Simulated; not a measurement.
# Calculated records

### Lattice dynamics of ZnSe (Stilleite, F-43m)

The structure is cubic, space group F-43m (No. 216). The conventional cell has a = 5.568 Å, b = 5.568 Å, c = 5.568 Å, α = 90.00°, β = 90.00°, γ = 90.00°. Nearest to Zn lie 4 Se at 2.41 Å. Nearest to Se lie 4 Zn at 2.41 Å. Farther neighbours and most contacts between anions are not listed.

```
method                                                  : DFT LDA, scalar-relativistic, plane waves, PAW
program                                                 : unnamed code
settings of one run                                     : cutoff 420 eV, 12×12×12 k-mesh, 4×4×4 q-mesh, fixed occupations
cost                                                    : 3 runs, 9.5 min in all on 4 threads of Arm Neoverse V1, shared host (the runs of this entry)
notes                                                   : The program’s warnings: phonon interpolation lacks quadrupole term. The program warns that the interpolation holds no quadrupole term, so branches close to Γ can be off in this crystal. With the macroscopic field of the longitudinal modes the top of the zone-centre spectrum lies at 253 cm⁻¹, against 218 cm⁻¹ without it. With the field response the log warns that the k mesh is coarse for the force constants too, so the frequencies may not be converged. These are harmonic frequencies at zero temperature: anharmonic shifts, linewidths and thermal expansion are left out.
space group (within 0.01 Å)                             : F-43m
volume per atom                                         : 21.6 Å³
gap on the k-mesh                                       : 1.25 eV
highest optical mode at the zone centre (no LO-TO term) : 218 cm⁻¹
top of the zone-centre spectrum with the field          : 253 cm⁻¹
lowest optical zone-centre mode                         : 218 cm⁻¹
mean high-frequency dielectric constant                 : 7.52
mean static dielectric constant                         : 10.1
largest Born charge (third of the trace)                : 1.97 e
lowest mode on the q mesh (acoustic modes at Γ apart)   : 44.0 cm⁻¹
highest frequency on the path or at a solved wavevector : 253 cm⁻¹
zero-point energy per atom                              : 29.7 meV
heat capacity at 300 K                                  : 23.6 J/(mol atoms K)
vibrational entropy at 300 K                            : 35.6 J/(mol atoms K)
Debye temperature (second moment)                       : 324 K
imaginary modes on the 4×4×4 q mesh                     : none
```

The structure is a minimum as far as tested: no mode is imaginary at the 8 irreducible wavevectors of the 4×4×4 mesh, and the softest away from the acoustic zeros lies at 44 cm⁻¹. Without the field, the optical modes at Γ form one degenerate level at 218 cm⁻¹.

[Logs are printed without paths, hosts, clocks, repeated set-up lines and the standing remarks that a program may print on its own settings, such as how far it seeks lower states.]

[Hosts, paths, dates, database ids (printed as entryN), source tags and the programs' standing remarks are cut or masked in the printed files.]
